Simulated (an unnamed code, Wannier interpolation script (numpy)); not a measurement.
# LaBi: Hall response under strain

Aim: follow the Hall conductivities of LaBi as the cell is strained.

Method: PBEsol, plane waves, spinors with spin–orbit coupling; Wannier interpolation on the unnamed code's states.

This is a report of a sequence of runs, with most program output left out.

The database entry behind the starting cell differs from later determinations by our own check (about 0.2 % short), so it need not match the best structure at ambient conditions.

## (1) Set-up

The structure is cubic, space group Fm-3m (No. 225). The conventional cell has a = 6.565 Å, b = 6.565 Å, c = 6.565 Å, α = 90.00°, β = 90.00°, γ = 90.00°. Nearest to La lie 6 Bi at 3.28 Å. Bi has 6 La at 3.28 Å nearest. Farther neighbours are not listed.

Coordinates:

```cif
data_structure
_symmetry_space_group_name_H-M 'P 1'
_symmetry_Int_Tables_number 1
_cell_length_a 4.6422
_cell_length_b 4.6422
_cell_length_c 4.6422
_cell_angle_alpha 60.000
_cell_angle_beta 60.000
_cell_angle_gamma 60.000
_cell_volume 70.74
loop_
_atom_site_label
_atom_site_type_symbol
_atom_site_fract_x
_atom_site_fract_y
_atom_site_fract_z
_atom_site_occupancy
La1 La 0.00000 0.00000 0.00000 1
Bi2 Bi 0.50000 0.50000 0.50000 1
```

The cell is taken from the Crystallography Open Database. 

## (2) SCF on spinors, the unnamed code

Without spin–orbit coupling the spin Hall conductivity of a non-magnetic crystal vanishes, so the run uses two-component states. It also sets the energy scale for the windows of the Wannier step. A path through the zone is solved too, as a test for the model.

input.yaml

```yaml
crystal:
  lattice:
    - [0.0, 3.2825, 3.2825]
    - [3.2825, 0.0, 3.2825]
    - [3.2825, 3.2825, 0.0]
  atoms:
    - { symbol: La, position: [0.0, 0.0, 0.0] }
    - { symbol: Bi, position: [0.5, 0.5, 0.5] }
kpoints:
  mp_grid: { grid: [6, 6, 6] }
  band_path:
    path:
      - [0.0, 0.0, 0.0]
      - [0.5, 0.0, 0.5]
      - [0.625, 0.25, 0.625]
      - [0.375, 0.375, 0.75]
      - [0.0, 0.0, 0.0]
      - [0.5, 0.5, 0.5]
    npoints: 15
scf:
  occupations: { method: fermi_dirac, width: 0.05 }
  n_extra_bands: 34
  max_iter: 120
hamiltonian:
  xc: pbesol
magnetization:
  noncollinear: true
  spin_orbit: true
output:
  write_bands: true
  eigenvalues: true
checkpoint:
  write: ck
```

Command:

```bash
dft run input.yaml --threads 2 --pin off --max-ram 5120MiB --backend cpu --events-out ev --progress --plain --runs-dir out
```

Wall time 25 s (2 threads of Arm Neoverse V2, shared host); peak memory 0.64 GiB.

This step gave:

| Property | Result |
| --- | --- |
| Fermi energy | 10.32 eV |

The run, held to time reversal, converged; its Fermi energy lies at 10.32 eV on this program's zero.

## (3) The Wannier set

The dense sums are done on a tight-binding model made from this coarse mesh. The frozen window covers the Fermi energy, where the model has to be best; the outer window reaches high to give the trial orbitals states to project on.

Trial orbitals: La 6s, La 6p, La 5d, La 4f, Bi 6s and Bi 6p (40 spinor functions). The windows are counted from the Fermi energy of the run before: outer to 23.1 eV above it, frozen to 3.0 eV.

input.yaml, the sections that differ from step 2:

```yaml
kpoints:
  mp_grid: { grid: [6, 6, 6] }
checkpoint:
  read: ck
output:
  wannier:
    kmesh: [4, 4, 4]
    projections:
      - { species: La, l: s, shell: 6 }
      - { species: La, l: p, shell: 6 }
      - { species: La, l: d, shell: 5 }
      - { species: La, l: f, shell: 4 }
      - { species: Bi, l: s, shell: 6 }
      - { species: Bi, l: p, shell: 6 }
    seedname: w
    disentanglement: { window: [-0.4, 33.41], frozen_window: [-0.4, 13.32] }
# crystal, scf, hamiltonian, magnetization: as in step 2
```

Wall time 24 s (2 threads); peak memory 0.76 GiB.

The run warns that some states missed the solver's threshold; the test on the path below shows whether that reached the model.

The run wrote the overlaps, projections and energies for the next step.

## (4) Berry-phase sums

The spin Berry curvature peaks sharply where spin–orbit coupling splits states near the Fermi energy, so the sum is repeated on finer meshes, and a temperature smooths the occupation step.

A script picks the subspace from the projections, lowers the spread by a short descent, and takes spin and orbital operators from the orthonormalised projections. Pairs of states closer than 0.02 eV are damped in the spin and orbital sums (the key broadening serves the optics alone). Meshes are rounded to multiples of the Wannier mesh, and the results are averaged over the point group, which imposes its zeros and equalities. The tops of the windows are set anew from the energies on the Wannier mesh. 

berry.in

```
seed = w
model = projections
fermi_energy = 10.31984
temperature = 300
threads = 2
electrons = 8
meshes = 16 16 16  36 36 36  56 56 56
reduce_mesh = true
outer_window = -0.4 32.83
frozen_window = -0.4 13.32
subspace_iterations = 15
spread_steps = 150
start = atomic
broadening = 0.05
bands_file = bands.tsv
path = 0 0 0  0.5 0 0.5  0.625 0.25 0.625  0.375 0.375 0.75  0 0 0  0.5 0.5 0.5
check_window = 1.5
```

Command:

```bash
python berry.py berry.in
```

It took 31 s on 2 threads; peak memory 0.43 GiB.

Counting electrons on the dense mesh moves the Fermi energy by +41 meV from the typed one; the mesh and smearing of the self-consistent run and the miss of the model all enter. All sums of the script use the moved value.

The model follows the run's bands within 1.5 eV of the Fermi energy to 11 meV r.m.s. and 40 meV at worst, inside the 50 and 400 meV that were set as limits.

On the meshes from coarse to fine the spin Hall component z:xy at 300 K reads -273, -273 and -272 (hbar/e) S/cm. The last step changes it by under 1 %, so at the Fermi energy the sum has settled for this model.

T = 300 K, mesh [56, 56, 56]. The spin Hall conductivity, z:xy = x:yz = y:zx by shift of the Fermi energy, zero at the neutral filling:

| shift of the Fermi energy (eV) | spin Hall conductivity, z:xy = x:yz = y:zx ((hbar/e) S/cm) |
| --- | --- |
| -1.50 | 657 |
| -1.40 | 701 |
| -1.30 | 621 |
| -1.20 | 530 |
| -1.10 | 430 |
| -1.00 | 324 |
| -0.90 | 229 |
| -0.80 | 141 |
| -0.65 | 4.2 |
| -0.55 | -105 |
| -0.45 | -236 |
| -0.35 | -331 |
| -0.25 | -398 |
| -0.15 | -421 |
| -0.05 | -334 |
| 0.00 | -272 |
| 0.05 | -220 |
| 0.15 | -166 |
| 0.25 | -146 |
| 0.35 | -144 |
| 0.45 | -151 |
| 0.55 | -146 |
| 0.65 | -144 |
| 0.80 | -150 |
| 0.90 | -168 |
| 1.00 | -207 |
| 1.10 | -254 |
| 1.20 | -306 |
| 1.30 | -418 |
| 1.40 | -608 |
| 1.50 | -826 |

## (5) Self-consistent run, the unnamed code

The cell is changed (axial strain -0.040, counted from the unstrained cell), and the chain is run anew.

The cell differs from the one that the last finished run ended in (a 4.642 → 4.599 Å, b 4.642 → 4.599 Å, c 4.642 → 4.738 Å, α 60.0 → 59.0°, β 60.0 → 59.0°, γ 60.0 → 62.0°).

input.yaml, the sections that differ from step 3:

```yaml
crystal:
  lattice:
    - [0.0, 3.35018753, 3.1512]
    - [3.35018753, 0.0, 3.1512]
    - [3.35018753, 3.35018753, 0.0]
  atoms:
    - { symbol: La, position: [0.0, 0.0, 0.0] }
    - { symbol: Bi, position: [0.5, 0.5, 0.5] }
kpoints:
  mp_grid: { grid: [6, 6, 6] }
  band_path:
    path:
      - [0.0, 0.0, 0.0]
      - [0.0, 0.5, 0.5]
      - [0.25, 0.75, 0.5]
      - [0.0, 0.5, 0.0]
      - [0.0, 0.0, 0.0]
      - [0.5, 0.5, 0.0]
    npoints: 15
output:
  write_bands: true
  eigenvalues: true
checkpoint:
  write: ck
# scf, hamiltonian, magnetization: as in step 3
```

Command:

```bash
dft run input.yaml --threads 2 --pin off --max-ram 5120MiB --backend cpu --events-out ev --progress --plain --runs-dir out
```

Run time: 28 s. Hardware: 2 threads; peak memory 0.65 GiB; 54 s of CPU time.

Numbers from this step:

```yaml
fermi_energy: 10.36 eV
```

The run, held to time reversal, converged; its Fermi energy lies at 10.36 eV on this program's zero.

## (6) Overlaps and projections

The Wannier step is made anew for this run.

Trial orbitals: La 6s, La 6p, La 5d, La 4f, Bi 6s and Bi 6p (40 spinor functions). The windows are counted from the Fermi energy of the run before: outer to 23.1 eV above it, frozen to 3.0 eV.

input.yaml, the sections that differ from step 5:

```yaml
kpoints:
  mp_grid: { grid: [6, 6, 6] }
checkpoint:
  read: ck
output:
  wannier:
    kmesh: [4, 4, 4]
    projections:
      - { species: La, l: s, shell: 6 }
      - { species: La, l: p, shell: 6 }
      - { species: La, l: d, shell: 5 }
      - { species: La, l: f, shell: 4 }
      - { species: Bi, l: s, shell: 6 }
      - { species: Bi, l: p, shell: 6 }
    seedname: w
    disentanglement:
      window: [-0.41, 33.45]
      frozen_window: [-0.41, 13.36]
      conv_tol: 1.0e-07
      mix: 1.0
    minimise: true
    conv_tol: 1.0e-05
    max_iter: 1500
    write_tb: true
# crystal, scf, hamiltonian, magnetization: as in step 5
```

Wall time 46 s (2 threads); peak memory 0.8 GiB.

Numbers from this step:

```
gauge-invariant spread                         : 46.18 Å²
total spread                                   : 56.89 Å²
line searches of the spread                    : 76
subspace iterations                            : 39
mean miss of frozen states between mesh points : 0.007268 eV
```

The run warns that some states missed the solver's threshold; the test on the path below shows whether that reached the model.

## (7) Sums over the zone

The script again builds its own model from the overlaps and sums it.

berry.in

```
seed = w
model = projections
fermi_energy = 10.36356
temperature = 300
threads = 2
electrons = 8
meshes = 16 16 16  32 32 32  48 48 48
reduce_mesh = true
outer_window = -0.41 32.95
frozen_window = -0.41 13.36
subspace_iterations = 15
spread_steps = 150
start = atomic
l_leaves_out = 2  # p shells of the metals
broadening = 0.1
bands_file = bands.tsv
path = 0 0 0  -0 0.5 0.5  0.25 0.75 0.5  -0 0.5 0  0 0 0  0.5 0.5 0
check_window = 1.5
```

Command:

```bash
python berry.py berry.in
```

Wall time 42 s (2 threads); peak memory 0.53 GiB; 75 s of CPU time.

The model follows the run's bands within 1.5 eV of the Fermi energy to 12 meV r.m.s. and 40 meV at worst, inside the 50 and 400 meV that were set as limits.

On the meshes from coarse to fine the spin Hall component z:xy at 300 K reads -133, -144 and -139 (hbar/e) S/cm. The last step changes it by about 3 %.

## (8) Self-consistent run, the unnamed code

The cell is changed (volume strain +0.060, counted from the unstrained cell), and the chain is run anew.

The cell differs from the one that the last finished run ended in (a 4.599 → 4.733 Å, b 4.599 → 4.733 Å, α 59.0 → 60.0°, β 59.0 → 60.0°, γ 62.0 → 60.0°; other edges change by under 0.2 %).

input.yaml, the sections that differ from step 6:

```yaml
crystal:
  lattice:
    - [0.0, 3.34687909, 3.34687909]
    - [3.34687909, 0.0, 3.34687909]
    - [3.34687909, 3.34687909, 0.0]
  atoms:
    - { symbol: La, position: [0.0, 0.0, 0.0] }
    - { symbol: Bi, position: [0.5, 0.5, 0.5] }
kpoints:
  mp_grid: { grid: [6, 6, 6] }
  band_path:
    path:
      - [0.0, 0.0, 0.0]
      - [0.5, 0.0, 0.5]
      - [0.625, 0.25, 0.625]
      - [0.375, 0.375, 0.75]
      - [0.0, 0.0, 0.0]
      - [0.5, 0.5, 0.5]
    npoints: 15
output:
  write_bands: true
  eigenvalues: true
checkpoint:
  write: ck
# scf, hamiltonian, magnetization: as in step 6
```

Command:

```bash
dft run input.yaml --threads 2 --pin off --max-ram 5120MiB --backend cpu --events-out ev --progress --plain --runs-dir out
```

Wall time 25 s (2 threads); peak memory 0.66 GiB; 50 s of CPU time.

Read from the output:

* Fermi energy: 9.560 eV

The run, held to time reversal, converged; its Fermi energy lies at 9.56 eV on this program's zero.

## (9) The Wannier set

Trial orbitals: La 6s, La 6p, La 5d, La 4f, Bi 6s and Bi 6p (40 spinor functions). The windows are counted from the Fermi energy of the run before: outer to 23.0 eV above it, frozen to 3.0 eV.

input.yaml, the sections that differ from step 8:

```yaml
kpoints:
  mp_grid: { grid: [6, 6, 6] }
checkpoint:
  read: ck
output:
  wannier:
    kmesh: [4, 4, 4]
    projections:
      - { species: La, l: s, shell: 6 }
      - { species: La, l: p, shell: 6 }
      - { species: La, l: d, shell: 5 }
      - { species: La, l: f, shell: 4 }
      - { species: Bi, l: s, shell: 6 }
      - { species: Bi, l: p, shell: 6 }
    seedname: w
    disentanglement: { window: [-0.99, 32.56], frozen_window: [-0.99, 12.56] }
# crystal, scf, hamiltonian, magnetization: as in step 8
```

Run time: 55 s. Hardware: 2 threads; peak memory 1.1 GiB; 1.8 min of CPU time.

The run warns that some states missed the solver's threshold; the test on the path below shows whether that reached the model.

The run wrote the overlaps, projections and energies for the next step.

## (10) Sums over the zone

berry.in

```
seed = w
model = projections
fermi_energy = 9.56001
temperature = 300
threads = 2
electrons = 8
meshes = 20 20 20  44 44 44  64 64 64
reduce_mesh = true
outer_window = -0.99 32.08
frozen_window = -0.99 12.56
subspace_iterations = 15
spread_steps = 150
start = atomic
l_leaves_out = 2  # p shells of the metals
broadening = 0.1
bands_file = bands.tsv
path = 0 0 0  0.5 0 0.5  0.625 0.25 0.625  0.375 0.375 0.75  0 0 0  0.5 0.5 0.5
check_window = 1.5
```

Command:

```bash
python berry.py berry.in
```

Run time: 45 s. Hardware: 2 threads; peak memory 0.44 GiB; 82 s of CPU time.

Counting electrons on the dense mesh moves the Fermi energy by +54 meV from the typed one; the mesh and smearing of the self-consistent run and the miss of the model all enter. All sums of the script use the moved value.

The model follows the run's bands within 1.5 eV of the Fermi energy to 9.3 meV r.m.s. and 44 meV at worst, inside the 50 and 400 meV that were set as limits.

On the meshes from coarse to fine the spin Hall component z:xy at 300 K reads -184, -182 and -183 (hbar/e) S/cm. The last step changes it by under 1 %, so at the Fermi energy the sum has settled for this model.

## (11) The runs together

```csv
run,spin Hall conductivity ((hbar/e) S/cm),"miss along the path near the Fermi energy, r.m.s. (eV)",core-minutes
unstrained,-272,0.0109,2.7
axial strain -0.040,-139,0.0123,3.9
volume strain +0.060,-183,0.00932,4.2
```

The runs together, line z:xy. The spin Hall conductivity, z:xy by shift of the Fermi energy, zero at the neutral filling; values in (hbar/e) S/cm:

```
shift of the Fermi energy (eV)  unstrained  axial strain -0.040  volume strain +0.060
                         -1.50         657                  678                   587
                         -1.40         701                  665                   691
                         -1.30         621                  594                   672
                         -1.20         530                  485                   570
                         -1.10         430                  382                   475
                         -1.00         324                  283                   375
                         -0.90         229                  195                   285
                         -0.80         141                  114                   201
                         -0.65         4.2                 -9.5                  78.4
                         -0.55        -105                 -109                  -5.8
                         -0.45        -236                 -195                  -107
                         -0.35        -331                 -222                  -225
                         -0.25        -398                 -219                  -303
                         -0.15        -421                 -184                  -318
                         -0.05        -334                 -151                  -232
                          0.00        -272                 -139                  -183
                          0.05        -220                 -126                  -151
                          0.15        -166                 -121                  -123
                          0.25        -146                 -129                  -119
                          0.35        -144                 -132                  -131
                          0.45        -151                 -124                  -136
                          0.55        -146                 -121                  -135
                          0.65        -144                 -122                  -138
                          0.80        -150                 -138                  -156
                          0.90        -168                 -200                  -188
                          1.00        -207                 -225                  -246
                          1.10        -254                 -220                  -323
                          1.20        -306                 -259                  -452
                          1.30        -418                 -418                  -659
                          1.40        -608                 -581                 -1098
                          1.50        -826                 -865                 -1349
```

The three components z:xy, x:yz and y:zx, in (ħ/e) S/cm:

| run | z:xy | x:yz | y:zx |
| --- | --- | --- | --- |
| unstrained | -272 | -272 | -272 |
| axial strain -0.040 | -139 | -449 | -432 |
| volume strain +0.060 | -183 | -183 | -183 |

## (12) Results

```yaml
spin_hall_conductivity_z_xy_unstrained: -272 (hbar/e) S/cm
spin_hall_conductivity_z_xy_axial_strain_minus_0p040: -139 (hbar/e) S/cm
spin_hall_conductivity_z_xy_volume_strain_plus_0p060: -183 (hbar/e) S/cm
```

The component that moves most, x:yz, spans -449 to -183 (ħ/e) S/cm over the 3 runs whose values stand, and z:xy spans -272 to -139. Atoms moved with the cell and were not relaxed. The key l_leaves_out is set in some of the runs alone, so the orbital Hall values in their logs rest on different operators. Some of the Wannier steps also ran the program's own minimisation, which adds to their cost and isn't used in the sums. Axial strain changes the main axis by the stated share at fixed volume. Only the intrinsic part is computed; wherever there are carriers, scattering adds side-jump and skew parts of either sign.

[Logs and program files are shortened in this print: banners, set-up blocks, solver, clock and traceback lines can be left out without a mark of their own.]

[Logs are printed without paths, hosts, clocks, repeated set-up lines and the standing remarks that a program may print on its own settings, such as how far it seeks lower states.]

[Hosts, paths, dates, database ids (printed as entryN), source tags and the programs' standing remarks are cut or masked in the printed files.]

[Where a cell is said to come from a database of computed structures, the database is the Materials Project.]

[Lattice constants of own cells that a recipe calls measured were typed without a cited source.]
